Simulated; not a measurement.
# YAs (Fm-3m): heat capacity C_V against temperature, fitted and tested on a withheld row

The database entry behind the starting cell differs from later determinations by our own check (about 0.4 % long), so it need not match the best structure at ambient conditions.

System: YAs (Fm-3m), 1 Y and 1 As in the cell. Cell as run: a = 4.065, b = 4.065, c = 4.065 Å, angles 60.0, 60.0, 60.0°, 2 atoms. From the study “Lattice dynamics of YAs (Fm-3m)”.

Method: DFT PBEsol, scalar-relativistic, plane waves, PAW; PAW set soft_1. Settings shared by all rows: cutoff 420 eV, 12×12×12 k-mesh, 4×4×4 q-mesh, Methfessel-Paxton occupations, smearing width 0.2 eV, PAW set soft 1. These are harmonic frequencies at zero temperature: anharmonic shifts, linewidths and thermal expansion are left out.

Harmonic thermodynamic functions per atom, from the density of states. Interpolated from a 4×4×4 q mesh.

The table, with one value held back:

```
temperature (K)  heat capacity C_V (J/mol-atom/K)
              0                              0.00
             50                              6.90
            100                             16.66
            200                             22.38
            300                             23.75
            400                             24.26
            500                                 ?
            600                             24.64
            700                             24.72
            800                             24.77
            900                             24.81
           1000                             24.83
```

**Question.** Fit the rows given and predict the heat capacity C_V at temperature = 500 K.

**Law.** At high temperature the harmonic heat capacity approaches 3R as C_V = 3R (1 − Θ²/20T² + b/T⁴), a parabola in 1/T², with Θ the second-moment Debye temperature. Only rows above 0.85 × 3R are used. In symbols, C_V = c0 + c1 w + c2 w², w = 10⁴/T², with heat capacity C_V in J/mol-atom/K.

**Fit.** Least squares on 8 rows gives c0 = 24.9447, c1 = -11.1516 and c2 = 3.5712.

```
temperature (K)         w  computed     fit  computed − fit
            200      0.25     22.38  22.380           0.000
            300   0.11111     23.75  23.750           0.000
            400    0.0625     24.26  24.262          -0.002
            600  0.027778     24.64  24.638           0.002
            700  0.020408     24.72  24.719           0.001
            800  0.015625     24.77  24.771          -0.001
            900  0.012346     24.81  24.808           0.002
           1000      0.01     24.83  24.834          -0.004
```

The intercept, 24.94, stands against 3R = 24.94 J/(mol K). From the linear term, Θ = √(−20 × 10⁴ c1 / c0) = 299 K.

**Prediction.** At temperature = 500 K, w = 0.04, so the law predicts 24.504 J/mol-atom/K. The computed value is 24.50 J/mol-atom/K, within one unit of its last digit of the prediction. The row lies between fitted rows, so this is an interpolation. The miss is of the size of the rounding of the printed values.

Run time: 4.3 min on 4 threads of Arm Neoverse V2, shared host (DFPT phonons, PBEsol, YAs, 2 atoms, k-mesh 12×12×12, cutoff 420 eV, q-mesh 4×4×4).

[Logs are printed without paths, hosts, clocks, repeated set-up lines and the standing remarks that a program may print on its own settings, such as how far it seeks lower states.]

[Hosts, paths, dates, database ids (printed as entryN), source tags and the programs' standing remarks are cut or masked in the printed files.]
